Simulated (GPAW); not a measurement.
# Core-hole calculation of the Se K edge in Se on a S site in Ta2CS2

What would an atomic-resolution core-loss or X-ray measurement see at and around this defect? System: Se on a S site in Ta2CS2.

Program: GPAW 26.7.0. Level of theory: X-ray absorption from dipole matrix elements to empty bands, plane-wave PAW PBE, without spin-orbit coupling. Results are calculated unless marked as measured.

## (1) Starting point

The cell holds 20 atoms: 8 Ta, 1 Se, 7 S and 4 C. Its edges and angles: a = 6.576 Å, b = 6.576 Å, c = 9.644 Å, α = 109.9°, β = 70.1°, γ = 120.0°. It derives from Ta2CS2. Se on a S site, neutral, in a 20-site supercell of Ta2CS2.

As a file:

```cif
data_structure
_symmetry_space_group_name_H-M 'P 1'
_symmetry_Int_Tables_number 1
_cell_length_a 6.5757
_cell_length_b 6.5757
_cell_length_c 9.6436
_cell_angle_alpha 109.934
_cell_angle_beta 70.066
_cell_angle_gamma 120.000
_cell_volume 331.96
loop_
_atom_site_label
_atom_site_type_symbol
_atom_site_fract_x
_atom_site_fract_y
_atom_site_fract_z
_atom_site_occupancy
Ta1 Ta 0.62216 0.37784 0.13351 1
Ta2 Ta 0.62216 0.87784 0.13351 1
Ta3 Ta 0.12216 0.87784 0.13351 1
Ta4 Ta 0.12216 0.37784 0.13351 1
Ta5 Ta 0.37784 0.62216 0.86649 1
Ta6 Ta 0.37784 0.12216 0.86649 1
Ta7 Ta 0.87784 0.12216 0.86649 1
Ta8 Ta 0.87784 0.62216 0.86649 1
Se9 Se 0.77142 0.22858 0.68573 1
S10 S 0.77142 0.72858 0.68573 1
S11 S 0.27142 0.72858 0.68573 1
S12 S 0.27142 0.22858 0.68573 1
S13 S 0.22858 0.77142 0.31427 1
S14 S 0.22858 0.27142 0.31427 1
S15 S 0.72858 0.27142 0.31427 1
S16 S 0.72858 0.77142 0.31427 1
C17 C 0.00000 0.00000 0.00000 1
C18 C 0.00000 0.50000 0.00000 1
C19 C 0.50000 0.50000 0.00000 1
C20 C 0.50000 0.00000 0.00000 1
```

## (2) Relaxation

The cell was built by hand, so its atoms are relaxed first: near-edge features follow bond lengths closely.

Contents of relax.py:

```python
import numpy as np
from ase import Atoms
from ase.parallel import parprint, paropen
from gpaw import GPAW, PW, FermiDirac, Mixer, MixerDif, setup_paths
from ase.optimize import BFGS

atoms = Atoms('Ta8SeS7C4',
    cell=[[-3.28784282, 5.69471082, 0],
     [-3.28784282, -5.69471082, 0],
     [0, 3.79647388, 8.86481825]],
    scaled_positions=[[0.6221631, 0.3778369, 0.1335107],
     [0.6221631, 0.8778369, 0.1335107],
     [0.1221631, 0.8778369, 0.1335107],
     [0.1221631, 0.3778369, 0.1335107],
     [0.3778369, 0.6221631, 0.8664893],
     [0.3778369, 0.1221631, 0.8664893],
     [0.8778369, 0.1221631, 0.8664893],
     [0.8778369, 0.6221631, 0.8664893],
     [0.771422, 0.228578, 0.6857341],
     [0.771422, 0.728578, 0.6857341],
     [0.271422, 0.728578, 0.6857341],
     [0.271422, 0.228578, 0.6857341],
     [0.228578, 0.771422, 0.3142659],
     [0.228578, 0.271422, 0.3142659],
     [0.728578, 0.271422, 0.3142659],
     [0.728578, 0.771422, 0.3142659],
     [0, 0, 0],
     [0, 0.5, 0],
     [0.5, 0.5, 0],
     [0.5, 0, 0]],
    pbc=True)
atoms.calc = GPAW(legacy_gpaw=True, mode=PW(400, force_complex_dtype=True), xc='PBE', setups={},
    kpts={'size': (3, 3, 3), 'gamma': True}, occupations=FermiDirac(0.08),
    charge=0, mixer=Mixer(0.1, 5, 50), maxiter=150,
    convergence={'density': 0.0001, 'eigenstates': 1e-6}, txt='relax.txt')
steps = []
opt = BFGS(atoms, logfile='-')
opt.attach(lambda: steps.append([atoms.get_potential_energy(), float(np.linalg.norm(atoms.get_forces(), axis=1).max())]))
done = opt.run(fmax=0.06, steps=35)
out = dict(done=bool(done), steps=steps, frac=atoms.get_scaled_positions().tolist())
import json
with paropen('out.json', 'w') as f:
    json.dump(out, f)
```

Run with:

```bash
$ OMP_NUM_THREADS=1 mpirun -n 4 gpaw python relax.py
```

Numbers of over 12 decimals in the logs are rounded to 6 here.

The log of the run:

```text
Input parameters:
  convergence: {density: 0.0001,
                eigenstates: 1e-06}
  kpts: {gamma: True,
         size: (3, 3, 3)}
  maxiter: 150
  mixer: {backend: pulay,
          beta: 0.1,
          method: separate,
          nmaxold: 5,
          weight: 50}
  mode: {ecut: 400.0,
         force_complex_dtype: True,
         name: pw}
  occupations: {fixmagmom: False,
                name: fermi-dirac,
[...]
Forces in eV/Ang:
[...]
18 C     0.00000   -0.00056    0.00677
 19 C     0.00049    0.00029    0.00677
Step     Time          Energy          fmax
BFGS:    0 01:24:32     -165.771129        3.119512
BFGS:    1 01:24:46     -165.953265        1.974713
BFGS:    2 01:25:00     -166.057428        0.702211
BFGS:    3 01:25:09     -166.075364        0.339921
[...]
BFGS:    7 01:25:44     -166.099005        0.081439
BFGS:    8 01:25:52     -166.099158        0.053483
[key lines of the parts left out:]
Converged after 6 iterations.
Dipole moment: (-0.000000, 1.051394, -0.855640) |e|*Ang
Free energy:   -166.099158
Fermi level: 8.84130
```

Wall time 1.9 min (4 MPI ranks of AMD EPYC 9R45, shared host); peak memory 0.33 GiB; 7.4 min of CPU time.

In 8 steps the energy fell by 328 meV (energies extrapolated to zero smearing) and the largest force to 0.053 eV/Å. Atom 9 (Se; the text counts from 1, the script from 0) is among those that moved most, by 0.18 Å.

## (3) Ground state of the crystal

The ground state comes first: it tells whether the system has a gap, which decides how the excited electron is treated.

Contents of scf.py:

```python
import numpy as np
from ase import Atoms
from ase.parallel import parprint, paropen
from gpaw import GPAW, PW, FermiDirac, Mixer, MixerDif, setup_paths
from gpaw.test import gen
setup_paths.insert(0, '.')
gen('Se', name='nch1s', xcname='PBE', corehole=(1, 0, 0), write_xml=True)
from gpaw.mpi import world
world.barrier()

atoms = Atoms('Ta8SeS7C4',
    cell=[[-3.28784282, 5.69471082, 0],
     [-3.28784282, -5.69471082, 0],
     [0, 3.79647388, 8.86481825]],
    scaled_positions=[[0.6221621, 0.3778379, 0.1335119],
     [0.6208701, 0.8777585, 0.1346456],
     [0.1222414, 0.8777586, 0.1346458],
     [0.1222415, 0.3791299, 0.1346456],
     [0.3773112, 0.6226888, 0.8680682],
     [0.3752267, 0.1216125, 0.8680003],
     [0.8783873, 0.1216127, 0.8680004],
     [0.8783875, 0.6247733, 0.8680003],
     [0.7781874, 0.2218126, 0.6654385],
     [0.7716635, 0.7280382, 0.6844131],
     [0.2719619, 0.7280381, 0.6844127],
     [0.2719618, 0.2283365, 0.6844131],
     [0.2273165, 0.7726835, 0.3180501],
     [0.2282637, 0.2726984, 0.3171325],
     [0.7273016, 0.2726984, 0.3171321],
     [0.7273016, 0.7717363, 0.3171325],
     [0.9995285, 0.0004715, 0.0014149],
     [0.9996251, 0.4999896, 0.0003543],
     [0.5000108, 0.4999892, 0.0003538],
     [0.5000104, 0.0003749, 0.0003543]],
    pbc=True)
atoms.calc = calc = GPAW(legacy_gpaw=True, mode=PW(400, force_complex_dtype=True), xc='PBE', setups={8: 'nch1s'},
    kpts={'size': (3, 3, 3), 'gamma': True}, occupations=FermiDirac(0.05),
    charge=0, mixer=Mixer(0.1, 5, 50), maxiter=150,
    convergence={'density': 0.0001, 'eigenstates': 1e-6}, txt='scf.txt')
energy = atoms.get_potential_energy() + calc.get_reference_energy()
ef = calc.get_fermi_level()
out = dict(energy=energy, fermi=ef, forces=atoms.get_forces().tolist())
parprint(f'all-electron energy {energy:.4f} eV, Fermi level {ef:.4f} eV')
ev = np.array([[calc.get_eigenvalues(k, s) for k in range(len(calc.get_ibz_k_points()))] for s in range(calc.get_number_of_spins())])
out['homo'], out['lumo'], out['counts'] = ev[ev < ef].max(), ev[ev > ef].min(), sorted(set((ev < ef).sum((0, 2)).tolist()))
out['filled'] = (ev[:, 0] < ef).sum(1).tolist()
import json
with paropen('out.json', 'w') as f:
    json.dump(out, f)
```

Run with:

```bash
$ OMP_NUM_THREADS=1 mpirun -n 4 gpaw python scf.py
```

The log of the run:

```text
Input parameters:
  convergence: {density: 0.0001,
                eigenstates: 1e-06}
  kpts: {gamma: True,
         size: (3, 3, 3)}
  maxiter: 150
  mixer: {backend: pulay,
          beta: 0.1,
          method: separate,
          nmaxold: 5,
          weight: 50}
  mode: {ecut: 400.0,
         force_complex_dtype: True,
         name: pw}
  occupations: {fixmagmom: False,
                name: fermi-dirac,
                width: 0.05}
  setups: {8: nch1s}
  xc: PBE

Initialize ...

[... PAW data sets ...]

Reference energy: -3539596.915929  # eV

Spin-paired calculation

[... convergence settings ...]
Symmetries present (total): 2
  [... symmetry matrices ...]

27 k-points: 3 x 3 x 3 Monkhorst-Pack grid
10 k-points in the irreducible part of the Brillouin zone
       k-points in crystal coordinates                weights
   0:     0.00000000    0.00000000    0.00000000          1/27
   1:     0.00000000    0.00000000    0.33333333          2/27
   2:     0.33333333   -0.33333333   -0.33333333          2/27
   3:     0.33333333   -0.33333333    0.00000000          2/27
   4:     0.33333333   -0.33333333    0.33333333          2/27
   5:     0.33333333    0.00000000   -0.33333333          4/27
   6:     0.33333333    0.00000000    0.00000000          4/27
   7:     0.33333333    0.00000000    0.33333333          4/27
   8:     0.33333333    0.33333333    0.00000000          2/27
   9:     0.33333333    0.33333333    0.33333333          4/27

Wave functions: Plane wave expansion
  Cutoff energy: 400.000 eV
  Number of coefficients (min, max): 6017, 6047
  Pulay-stress correction: 0.000000 eV/Ang^3 (de/decut=0.000000)
  Using FFTW library
  Wavefunction extrapolation:
    Improved wavefunction reuse through dual PAW basis

Occupation numbers: Fermi-Dirac:
  width: 0.0500  # eV

Eigensolver
   Davidson(niter=2)

Densities:
  Coarse grid: 32*32*45 grid
  Fine grid: 64*64*90 grid
  Total Charge: 0.000000

Density mixing:
  Method: separate
  Backend: pulay
  Linear mixing parameter: 0.1
  old densities: 5
  Width of damping distribution: 1.1
  Damping of long wavelength oscillations: 50

[... Hamiltonian set-up ...]
Number of atoms: 20
Number of atomic orbitals: 152
Number of bands in calculation: 105
Number of valence electrons: 168
Bands to converge: occupied

... initialized

Initializing position-dependent things.

Density initialized from atomic densities
Creating initial wave functions:
  105 bands from LCAO basis set

                  Ta
            Ta      Ta

              Ta Se
           S       S

             S

                S
          S       S
                 C
            S Ta
         TaC     TaC
             C
           Ta

Atomic positions and initial magnetic moments

Positions:
   0 Ta    -3.287843    1.898230    1.183559    ( 0.0000,  0.0000,  0.0000)
   1 Ta    -4.927255   -0.951727    1.193609    ( 0.0000,  0.0000,  0.0000)
   2 Ta    -3.287843   -3.791273    1.193611    ( 0.0000,  0.0000,  0.0000)
   3 Ta    -1.648430   -0.951727    1.193609    ( 0.0000,  0.0000,  0.0000)
   4 Ta    -3.287843    1.898244    7.695267    ( 0.0000,  0.0000,  0.0000)
   5 Ta    -1.633529    4.739600    7.694665    ( 0.0000,  0.0000,  0.0000)
   6 Ta    -3.287843    7.604953    7.694666    ( 0.0000,  0.0000,  0.0000)
[...]
17 C     -4.930497    2.846625    0.003141    ( 0.0000,  0.0000,  0.0000)
  18 C     -3.287843    0.001466    0.003136    ( 0.0000,  0.0000,  0.0000)
  19 C     -1.645188    2.846625    0.003141    ( 0.0000,  0.0000,  0.0000)

Unit cell:
           periodic     x           y           z      points  spacing
  1. axis:    yes   -3.287843    5.694711    0.000000    32     0.1740
  2. axis:    yes   -3.287843   -5.694711    0.000000    32     0.1740
  3. axis:    yes    0.000000    3.796474    8.864818    45     0.1970

  Lengths:   6.575686   6.575686   9.643558
  Angles:  109.933952  70.066048 120.000000

Effective grid spacing dv^(1/3) = 0.1931

iter:   1  -176.250852
iter:   2  -170.856141   -0.76  -1.06
iter:   3  -165.934354   -0.25  -1.15
iter:   4  -165.984696   -1.44  -1.49
iter:   5  -166.031432   -2.25  -1.54
iter:   6  -166.298918   -1.29  -1.62
iter:   7  -166.045072   -2.51  -2.00
iter:   8  -166.241252   -1.57  -2.23
iter:   9  -166.009879   -2.12  -2.07
iter:  10  -166.013112   -2.92  -2.95
iter:  11  -166.017903c  -3.19  -3.03
iter:  12  -166.012864c  -4.57  -2.82
iter:  13  -166.011475c  -3.60  -3.05
iter:  14  -166.011500c  -4.70  -3.61
iter:  15  -166.011463c  -4.91  -3.65
iter:  16  -166.011452c  -5.09  -3.82
iter:  17  -166.011420c  -6.24c -3.84
iter:  18  -166.011419c  -6.37c -4.38c

Converged after 18 iterations.

Dipole moment: (-0.000000, 1.051159, -0.858339) |e|*Ang

Energy contributions relative to reference atoms: (reference = -3539596.915929)

Kinetic:       +144.251365
Potential:     -159.000513
External:        +0.000000
XC:            -149.887480
Entropy (-ST):   -0.076810
Local:           -1.336387
SIC:             +0.000000
--------------------------
Free energy:   -166.049825
Extrapolated:  -166.011419

Showing only first 2 kpts
 Kpt  Band  Eigenvalues  Occupancy
  0    82      8.28722    1.99997
  0    83      8.79310    1.44115
  0    84      8.87595    0.65929
  0    85      8.87598    0.65908

  1    82      8.28570    1.99997
  1    83      8.83384    1.06615
  1    84      8.83386    1.06593
  1    85      9.13130    0.00594

Fermi level: 8.84046

No gap
No difference between direct/indirect transitions

Forces in eV/Ang:
  0 Ta    0.00000   -0.00001    0.01805
  1 Ta    0.01323   -0.00765    0.01304
  2 Ta    0.00000    0.01525    0.01304
  3 Ta   -0.01323   -0.00765    0.01304
  4 Ta    0.00000    0.00002   -0.00022
  5 Ta    0.02034   -0.01172    0.02692
  6 Ta    0.00000    0.02350    0.02691
[...]
17 C    -0.00560    0.00324    0.00763
 18 C     0.00000   -0.00647    0.00762
 19 C     0.00560    0.00324    0.00763
Scalar-relativistic atomic PBE calculation for Se (Selenium, Z=34)
Core hole in 1s state (1s occupation: 2.0)
600 radial gridpoints.
|------------------------------------------------|
|------------------------------------------------|
[... the atom generator's iteration count ...]

Energy contributions:
-------------------------
Kinetic:    +2477.789467
XC:           -87.790224
Potential:  -4819.259293
-------------------------
Total:      -2429.260050

state      eigenvalue         ekin         rmax
-----------------------------------------------
1s^2.0 :  -459.242753   587.200225        0.029
2s^2.0 :   -59.035804   114.329805        0.165
2p^6.0 :   -51.951958   111.151680        0.132
3s^2.0 :    -7.842399    26.895981        0.502
3p^6.0 :    -5.622421    24.303443        0.500
3d^10.0:    -1.952373    19.200755        0.453
4s^2.0 :    -0.634914     3.625453        1.511
4p^4.0 :    -0.239319     2.237064        1.809
-----------------------------------------------
(units: Bohr and Hartree)

Generating PAW setup
Kinetic energy of the core from tauc = 2492.234147824937
Cutoffs:
rc(s)=1.600
rc(p)=1.900
rc(d)=1.600
rc(vbar)=1.440
rc(comp)=1.600
rc(nct)=1.900

Kinetic energy of the core states: 2461.590304
Charge: 0.0
Core electrons: 28.0
Valence electrons: 6.0
Pseudo-core charge: 1.078259
Shape function alpha=3.906
Pseudo-electron charge 7.368440
state    eigenvalue         norm
--------------------------------
4s(2) :    -0.634914     1.091049
*s    :     0.365086
4p(4) :    -0.239319     1.027021
*p    :     0.760681
*d    :     0.000000
--------------------------------

Diagonalizing with gridspacing h=0.050

state   all-electron     PAW
-------------------------------
4s:      -0.634914    -0.635422
4p:      -0.239319    -0.239692
*d:                    0.039336
*f:                    0.072876
-------------------------------
all-electron energy -3539762.9273 eV, Fermi level 8.8405 eV
```

Elapsed: 30 s, on 4 MPI ranks; peak memory 0.33 GiB.

The mesh shows no gap, so the system is treated as a metal and the core electron is put at the Fermi level (neutral cell).

## (4) Cell without a hole, the energy reference

The photon energy needs a difference of total energies, so the cell and mesh of the coming hole run are first run without a hole.

Changes to scf.py since step 3:

```diff
@@ -36,3 +36,3 @@
 atoms.calc = calc = GPAW(legacy_gpaw=True, mode=PW(400, force_complex_dtype=True), xc='PBE', setups={8: 'nch1s'},
-    kpts={'size': (3, 3, 3), 'gamma': True}, occupations=FermiDirac(0.05),
+    kpts={'size': (3, 3, 3), 'gamma': True}, occupations=FermiDirac(0.1),
     charge=0, mixer=Mixer(0.1, 5, 50), maxiter=150,
```

The log of the run:

```text
Input parameters:
  convergence: {density: 0.0001,
                eigenstates: 1e-06}
  kpts: {gamma: True,
         size: (3, 3, 3)}
  maxiter: 150
  mixer: {backend: pulay,
          beta: 0.1,
          method: separate,
          nmaxold: 5,
          weight: 50}
  mode: {ecut: 400.0,
         force_complex_dtype: True,
         name: pw}
  occupations: {fixmagmom: False,
                name: fermi-dirac,
[...]
4s(2) :    -0.634914     1.091049
*s    :     0.365086
4p(4) :    -0.239319     1.027021
*p    :     0.760681
*d    :     0.000000
--------------------------------

Diagonalizing with gridspacing h=0.050

state   all-electron     PAW
-------------------------------
4s:      -0.634914    -0.635422
4p:      -0.239319    -0.239692
*d:                    0.039336
*f:                    0.072876
-------------------------------
all-electron energy -3539762.9557 eV, Fermi level 8.8456 eV
[key lines of the parts left out:]
Converged after 20 iterations.
Dipole moment: (-0.000000, 1.051841, -0.854074) |e|*Ang
Free energy:   -166.134257
Fermi level: 8.84565
```

It took 32 s on 4 MPI ranks; peak memory 0.32 GiB.

Reference energy: -3539762.956 eV with the cores included.

(Continued in part 2 of 3.)

[Banner, clock and machine lines of the logs are left out without a mark of their own.]

[Logs are printed without paths, hosts, clocks, repeated set-up lines and the standing remarks that a program may print on its own settings, such as how far it seeks lower states.]

[Hosts, paths, dates, database ids (printed as entryN), source tags and the programs' standing remarks are cut or masked in the printed files.]

[Lists of maxima count a maximum above −3 eV only where it reaches 4 % of the highest in the window and stands out from its surroundings by 2 % of it (1.5 % where it reaches 55 %); shoulders and weaker maxima are passed over, and of the rest the first, up to two pre-edge ones and the few strongest are named.]
